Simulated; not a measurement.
# FeO (Wuestite): which magnetic order is lowest, part 2 of 2

Aim: find out whether FeO (Wuestite) carries moments, and which collinear order costs least.

Plane-wave spin-polarised DFT; first run at r²SCAN with U = 2.25 eV on Fe d; each input names its own settings.

So far. Step 2 (Run 1 (ferro +)): The run ends ferromagnetic, with moments up to 3.52 μB.

The database entry behind the starting cell differs from later determinations by our own check (inexact against later determinations), so it need not match the best structure at ambient conditions.

### Step 3. Start 2: antiferro q=(0,0,1/2) +−

Level of this step: r²SCAN with U = 2.25 eV on Fe d; plane-wave spin-polarised DFT, collinear, default PAW files, self-consistent single point.

Wavevectors q are in fractions of the reciprocal vectors of the first cell as typed.

Opposed moments come next; the k mesh has the same density, so that energies compare.

The shells start from the occupation matrices of the lowest run so far, in the hope that the orders share one orbital state.

This order needs a doubled cell of 4 atoms.

Contents of input.yaml:

```yaml
crystal:
  lattice:
    - [0.0, 2.1554, 2.1554]
    - [2.1554, 0.0, 2.1554]
    - [4.3108, 4.3108, 0.0]
  atoms:
    - { symbol: Fe, position: [0.0, 0.0, 0.0], spin: 4.0 }
    - { symbol: Fe, position: [0.0, 0.0, 0.5], spin: -4.0 }
    - { symbol: O, position: [0.5, 0.5, 0.25] }
    - { symbol: O, position: [0.5, 0.5, 0.75] }
magnetization:
  spin_polarized: true
kpoints:
  mp_grid: { grid: [12, 12, 6] }
hamiltonian:
  xc: r2scan
  hubbard:
    occupation_matrices:
      a0_more:
        matrix:
          - [0.9955, 0.0, 0.0, 0.0, 0.0]
          - [0.0, 0.998, 0.0, 0.0, 0.0]
          - [0.0, 0.0, 0.998, 0.0, 0.0]
          - [0.0, 0.0, 0.0, 0.9955, 0.0]
          - [0.0, 0.0, 0.0, 0.0, 0.998]
      a0_less:
        matrix:
          - [0.108, 0.0041, 0.0041, 0.0, 0.0081]
          - [0.0041, 0.354, 0.2977, 0.0071, -0.2977]
          - [0.0041, 0.2977, 0.354, -0.0071, -0.2977]
          - [0.0, 0.0071, -0.0071, 0.108, 0.0]
          - [0.0081, -0.2977, -0.2977, 0.0, 0.354]
    sites:
      - { site: 0, l: d, u_eff: 2.25, starting_ns: [{ spin: up, occupation_matrix: a0_more }, { spin: down, occupation_matrix: a0_less }] }
      - { site: 1, l: d, u_eff: 2.25, starting_ns: [{ spin: up, occupation_matrix: a0_less }, { spin: down, occupation_matrix: a0_more }] }
scf:
  occupations: { method: fermi_dirac, width: 0.1 }
  lower_state_search: "off"
checkpoint:
  write: ground.run
  compress: false
  write_wavefunctions: false
  write_every: 100000
```

Command:

```
$ dft run input.yaml --threads 2 --pin off --max-ram 5120MiB --backend cpu --events-out ev --progress --plain --runs-dir out
```

Numbers of over 12 decimals in the logs are rounded to 6 here.

The program printed:

```text
Warning: crystal.symmetry: narrowed to the stabiliser of the occupation matrices — unitary ops 12 → 4, anti-unitary 12 → 4; lowered by the specified shells (site 0, l: d), (site 1, l: d); largest admitted image defect 2.2e-15, smallest excluded 6.0e-1 — at a splitting's scale: the group the occupation matrices' own texture admits
Fe: projections on atomic orbitals take those of the free atom [Ne] 3s2 3p6 3d6 4s2, of charge +0.00 (hamiltonian.pseudopotentials.projection_atoms); the dataset's partial waves leave at most 1.1e-6 of an orbital's norm unspanned inside its sphere
O: projections on atomic orbitals take those of the free atom [He] 2s2 2p4, of charge +0.00 (hamiltonian.pseudopotentials.projection_atoms); the dataset's partial waves leave at most 1.9e-8 of an orbital's norm unspanned inside its sphere
Engine: dft, aarch64-unknown-linux-gnu
Pseudopotentials: kind: paw
Pseudopotential: Fe, paw, valence charge 16, recommended cutoff 500 eV (meta_gga), Fe.paw
Pseudopotential: O, paw, valence charge 6, recommended cutoff 500 eV (meta_gga), O.paw
Functional definition: r2SCAN
  parameter k0 = 0.174
  parameter k1 = 0.065
  parameter a1 = 4.9479
  exchange = r2scan_x(k0 = k0, k1 = k1, a1 = a1)
  correlation = r2scan_c
Crystal: 4 atoms, lattice volume = 40.054 Å³
Basis set: ecut = 500 eV, 1033 PW (Γ), exchange–correlation on 96×96×180 points (64 copies of the dense FFT grid, shifted against one another)
Bands: 32, of which v1, the nominal top of the filled ones, is band 22 counted from 1 (21 counted from 0)
Symmetry: 4 space group operations
k-points: 242 of 864
Non-local potential: Fe, projectors of the file, l = 0: 3, l = 1: 2, l = 2: 3, l = 3: 1
Non-local potential: O, projectors of the file, l = 0: 2, l = 1: 2, l = 2: 1
PAW form: soft (Blöchl's): semilocal exchange-correlation on the pseudo side does not see the compensation charge
PAW frozen core: Fe, regenerated for the run's functional (the file was generated under x = pbe(κ = 0.804, μ = 0.219515), c = pbe(β = 0.066725))
PAW frozen core: O, regenerated for the run's functional (the file was generated under x = pbe(κ = 0.804, μ = 0.219515), c = pbe(β = 0.066725))
PAW one-centre angular grid: Fe, 590 points (default); XC on 160 Gauss nodes
PAW one-centre angular grid: O, 302 points (default); XC on 160 Gauss nodes
Initial density: superposition of atomic densities (chi_scale 0.1, normalization cell, long waves kept (reshape's long-wave potential 0.00 eV rms))
Starting moments: Σ|m| = 8 μB on 2 of 4 sites
Initial wavefunctions: pseudopotential atomic-orbital guess
Functional: x = r2scan, c = r2scan; τ floored in thin density (d = 2e-4 eV/Å³)
the translation (0, 0, 0.5) carries every atom to within crystal.symmetry.tolerance of an atom of its element with the starting moment reversed, but both spin channels are solved: the dense FFT box has an odd point count along it
[...]
Mixer restart at iter 7: flushing history
spin-set hold released at iteration 7 (site moments contracting): the magnetisation degrees of freedom join the quasi-Newton model from the next iteration; the mixer history was flushed
SCF iter   8: F=-10107.545699 eV  HF=-10107.527284 eV  |F-HF|=1.84e-2  |Δ(HF+E_count)|=   1.85e-2  Δρ=6.34e-4 (↑6.34e-4 ↓6.34e-4)  dr2=2.21e-5  dr2_τ=5.54e-6  dr2_m=1.34e-4  M=-0.000 μB ∫|m|=7.534 μB  β_m=0.30  ethr=1.50e-7  ⟨swp⟩=2.2  Hψ=25042  notcnv=0  defer=1254  κ⁻¹=1.0e0(r=1)
SCF iter   9: F=-10107.546389 eV  HF=-10107.540302 eV  |F-HF|=6.09e-3  |Δ(HF+E_count)|=   1.30e-2  Δρ=6.04e-4 (↑6.04e-4 ↓6.03e-4)  dr2=1.51e-5  dr2_τ=3.92e-6  dr2_m=1.21e-4  M=0.000 μB ∫|m|=7.533 μB  β_m=0.30  ethr=5.01e-8  ⟨swp⟩=3.0  Hψ=35412  notcnv=0  defer=1254  κ⁻¹=2.5e-1(r=2)
[...]
SCF iter  34: F=-10107.546738 eV  HF=-10107.546378 eV  |F-HF|=3.60e-4  |Δ(HF+E_count)|=   2.23e-5  Δρ=8.60e-4 (↑8.60e-4 ↓8.58e-4)  dr2=1.34e-4  dr2_τ=3.61e-6  dr2_m=1.39e-4  M=0.000 μB ∫|m|=7.531 μB  β_m=0.30  ethr=1.67e-8  ⟨swp⟩=2.0  Hψ=24722  notcnv=0  defer=1390  κ⁻¹=9.2e-7(r=8)
SCF iter  35: F=-10107.546741 eV  HF=-10107.546345 eV  |F-HF|=3.96e-4  |Δ(HF+E_count)|=   3.31e-5  Δρ=9.03e-4 (↑9.03e-4 ↓9.02e-4)  dr2=1.48e-4  dr2_τ=3.98e-6  dr2_m=1.54e-4  M=0.000 μB ∫|m|=7.531 μB  β_m=0.30  ethr=1.67e-8  ⟨swp⟩=1.0  Hψ=14072  notcnv=0  defer=1390  κ⁻¹=9.3e-7(r=8)
SCF iter  36: F=-10107.547070 eV  HF=-10107.546624 eV  |F-HF|=4.47e-4  |Δ(HF+E_count)|=   2.79e-4  Δρ=9.61e-4 (↑9.61e-4 ↓9.60e-4)  dr2=1.68e-4  dr2_τ=4.54e-6  dr2_m=1.73e-4  M=0.000 μB ∫|m|=7.531 μB  β_m=0.30  ethr=1.67e-8  ⟨swp⟩=3.6  Hψ=35336  notcnv=0  defer=1390  κ⁻¹=6.9e-7(r=8)
SCF iter  37: F=-10107.548486 eV  HF=-10107.547478 eV  |F-HF|=1.01e-3  |Δ(HF+E_count)|=   8.54e-4  Δρ=1.45e-3 (↑1.45e-3 ↓1.45e-3)  dr2=3.87e-4  dr2_τ=1.04e-5  dr2_m=3.90e-4  M=0.000 μB ∫|m|=7.530 μB  β_m=0.30  ethr=1.67e-8  ⟨swp⟩=3.6  Hψ=37351  notcnv=0  defer=1390  κ⁻¹=1.3e-6(r=8)
SCF iter  38: F=-10107.548848 eV  HF=-10107.546910 eV  |F-HF|=1.94e-3  |Δ(HF+E_count)|=   5.68e-4  Δρ=2.01e-3 (↑2.01e-3 ↓2.00e-3)  dr2=7.44e-4  dr2_τ=1.99e-5  dr2_m=7.46e-4  M=0.000 μB ∫|m|=7.530 μB  ethr=1.67e-8  ⟨swp⟩=1.5  Hψ=52422  notcnv=0
Mixer restart at iter 38: flushing history
iteration 38: the SCF's residuals had fallen too slowly under its mixing. It goes on by minimising its free energy, and can end on another state than longer mixing would; under `scf.algorithm: density_mixing` no SCF does so, but by `scf.convergence.dm_fallback`
SCF iter  39: F=-10107.553919 eV  HF=-10107.553902 eV  |F-HF|=1.62e-5  |Δ(HF+E_count)|=   6.99e-3  Δρ=6.62e-4 (↑6.62e-4 ↓6.59e-4)  dr2=1.24e-4  dr2_τ=1.80e-5  dr2_m=8.10e-5  M=0.000 μB ∫|m|=7.525 μB  ethr=1.67e-8  ⟨swp⟩=5.8  Hψ=100554  notcnv=0
SCF iter  40: F=-10107.572609 eV  HF=-10107.573156 eV  |F-HF|=5.47e-4  |Δ(HF+E_count)|=   1.93e-2  Δρ=8.38e-4 (↑6.52e-4 ↓8.38e-4)  dr2=6.32e-4  dr2_τ=1.21e-5  dr2_m=3.72e-5  M=0.000 μB ∫|m|=7.494 μB  ethr=1.67e-8  ⟨swp⟩=6.2  Hψ=86347  notcnv=0
SCF iter  41: F=-10107.573035 eV  HF=-10107.573090 eV  |F-HF|=5.50e-5  |Δ(HF+E_count)|=   6.58e-5  Δρ=3.28e-4 (↑3.28e-4 ↓3.22e-4)  dr2=6.70e-5  dr2_τ=1.11e-6  dr2_m=7.63e-6  M=0.000 μB ∫|m|=7.494 μB  ethr=1.67e-8  ⟨swp⟩=4.4  Hψ=73053  notcnv=0
SCF iter  42: F=-10107.573450 eV  HF=-10107.573452 eV  |F-HF|=1.94e-6  |Δ(HF+E_count)|=   3.62e-4  Δρ=1.52e-4 (↑1.39e-4 ↓1.52e-4)  dr2=8.87e-6  dr2_τ=6.64e-7  dr2_m=2.90e-6  M=-0.000 μB ∫|m|=7.493 μB  ethr=1.67e-8  ⟨swp⟩=4.2  Hψ=74250  notcnv=0
```

The job ended after 6.3 min (2 threads of Arm Neoverse V1, shared host; peak memory 2.2 GiB).

Residual by cycle:

cycle, log10 residual and a bar from the least value:
```
        1        1.0 ##############################
        5       -1.7 #################
        8       -4.7 ##
       12       -5.0 
       16       -5.1 
       20       -4.3 ####
       23       -4.5 ###
       27       -4.3 ####
       31       -4.0 #####
       35       -3.8 ######
       38       -3.1 ##########
       42       -5.1
```

The run was cut off at its time limit.

After 42 cycles the residual stands at 8.9e-6.

### Step 4. Order 3, typed as antiferro q=(0,1/2,1/2) +−

The density is converged from the given moments; the state reached depends on that start.

To compare like with like, the orbital state of the lowest run so far is carried over.

This order needs a doubled cell of 4 atoms.

Changes to input.yaml since step 3:

```diff
@@ -3,9 +3,9 @@
     - [0.0, 2.1554, 2.1554]
-    - [2.1554, 0.0, 2.1554]
-    - [4.3108, 4.3108, 0.0]
+    - [4.3108, 0.0, 4.3108]
+    - [4.3108, 2.1554, 2.1554]
   atoms:
     - { symbol: Fe, position: [0.0, 0.0, 0.0], spin: 4.0 }
-    - { symbol: Fe, position: [0.0, 0.0, 0.5], spin: -4.0 }
-    - { symbol: O, position: [0.5, 0.5, 0.25] }
-    - { symbol: O, position: [0.5, 0.5, 0.75] }
+    - { symbol: Fe, position: [0.0, 0.5, 0.0], spin: -4.0 }
+    - { symbol: O, position: [0.5, 0.0, 0.5] }
+    - { symbol: O, position: [0.5, 0.5, 0.5] }
 magnetization:
@@ -13,3 +13,3 @@
 kpoints:
-  mp_grid: { grid: [12, 12, 6] }
+  mp_grid: { grid: [12, 6, 12] }
 hamiltonian:
```

The program printed:

```text
[...]
k-point 1 ↑: bands = [... 18 lower, 10.4949, 11.0194, 11.0986, 12.3612, 15.8617, 16.1100, 16.3570, 16.9788, ... 6 higher]
  k-point 2 ↑: bands = [... 18 lower, 10.6906, 11.5561, 11.6179, 12.6990, 16.2129, 16.3990, 17.0058, 17.2813, ... 6 higher]
  k-point 435 ↓: bands = [... 18 lower, 10.7218, 11.7853, 13.5555, 13.7617, 16.5662, 16.5845, 17.1037, 19.5532, ... 6 higher]
Occupation matrices written to <dir>
[key lines of the parts left out:]
SCF converged after 41 iterations
Magnetization: 0.0000 μB (22.0000 up, 22.0000 down)
Free energy (F): -10107.413041 eV
Fermi energy:    14.845776 eV
```

Run time: 4.7 min. Hardware: 2 threads; peak memory 2.4 GiB; 9.3 min of CPU time.

Site moment by atom:

```csv
atom,site moment (μB)
Fe1,3.49
Fe2,-3.49
O3,-0.06
O4,0.06
```

The run ends antiferromagnetic, with moments up to 3.49 μB, 19.9 meV an atom above the first run in free energy.

### Step 5. Ranking

Lowest of the starts tried; no proof of the ground state. Ranking, by row:

```csv
typed order,final state,order kept,energy over the lowest (meV an atom),energy (meV a magnetic atom),largest moment (μB),net moment (μB a cell),atoms
ferro +,ferromagnetic,yes,0,0,3.519,4,2
"antiferro q=(0,1/2,1/2) +-",antiferromagnetic,yes,19.88,39.75,3.491,0,4
```

### Step 6. Outcome

- lowest of the finished runs: ferromagnetic (typed ferro +)
- largest site moment in that state: 3.52 μB
- net moment a cell in that state: 4 μB
- next state: antiferromagnetic, 39.8 meV a magnetic atom higher

Of the runs that finished, the ferromagnetic state from the start «ferro +» lies lowest, with moments up to 3.52 μB, 40 meV a magnetic atom below the next, an antiferromagnetic state. The moments on Fe change by no more than 1 % between the orders, so they keep their size. A coupling run on the lowest state with moments reads a negative rotation (-31 meV a cell at q = (-0.50, -0.50, -0.50) of its cell, a point of a coarse mesh), so another order, collinear or not, may lie lower; for orders in the ranking the self-consistent energies outweigh this reading. Not in the ranking, since the run did not finish: «antiferro q=(0,0,1/2) +−». When it was cut, «antiferro q=(0,0,1/2) +−» had a Harris–Foulkes energy 20 meV an atom below the lowest ranked state, so the ranking may miss the ground state.

Caveats: Only 2 distinct collinear end states were compared; further patterns, canted and longer-period orders are not in the ranking. The cell is a database entry; whether it is the phase that this substance takes at low temperature was not checked, so the results belong to this structure alone.

[Logs and program files are shortened in this print: banners, set-up blocks, solver, clock and traceback lines can be left out without a mark of their own.]

[Logs are printed without paths, hosts, clocks, repeated set-up lines and the standing remarks that a program may print on its own settings, such as how far it seeks lower states.]

[Hosts, paths, dates, database ids (printed as entryN), source tags and the programs' standing remarks are cut or masked in the printed files.]

[Where a cell is said to come from a database of computed structures, the database is the Materials Project.]
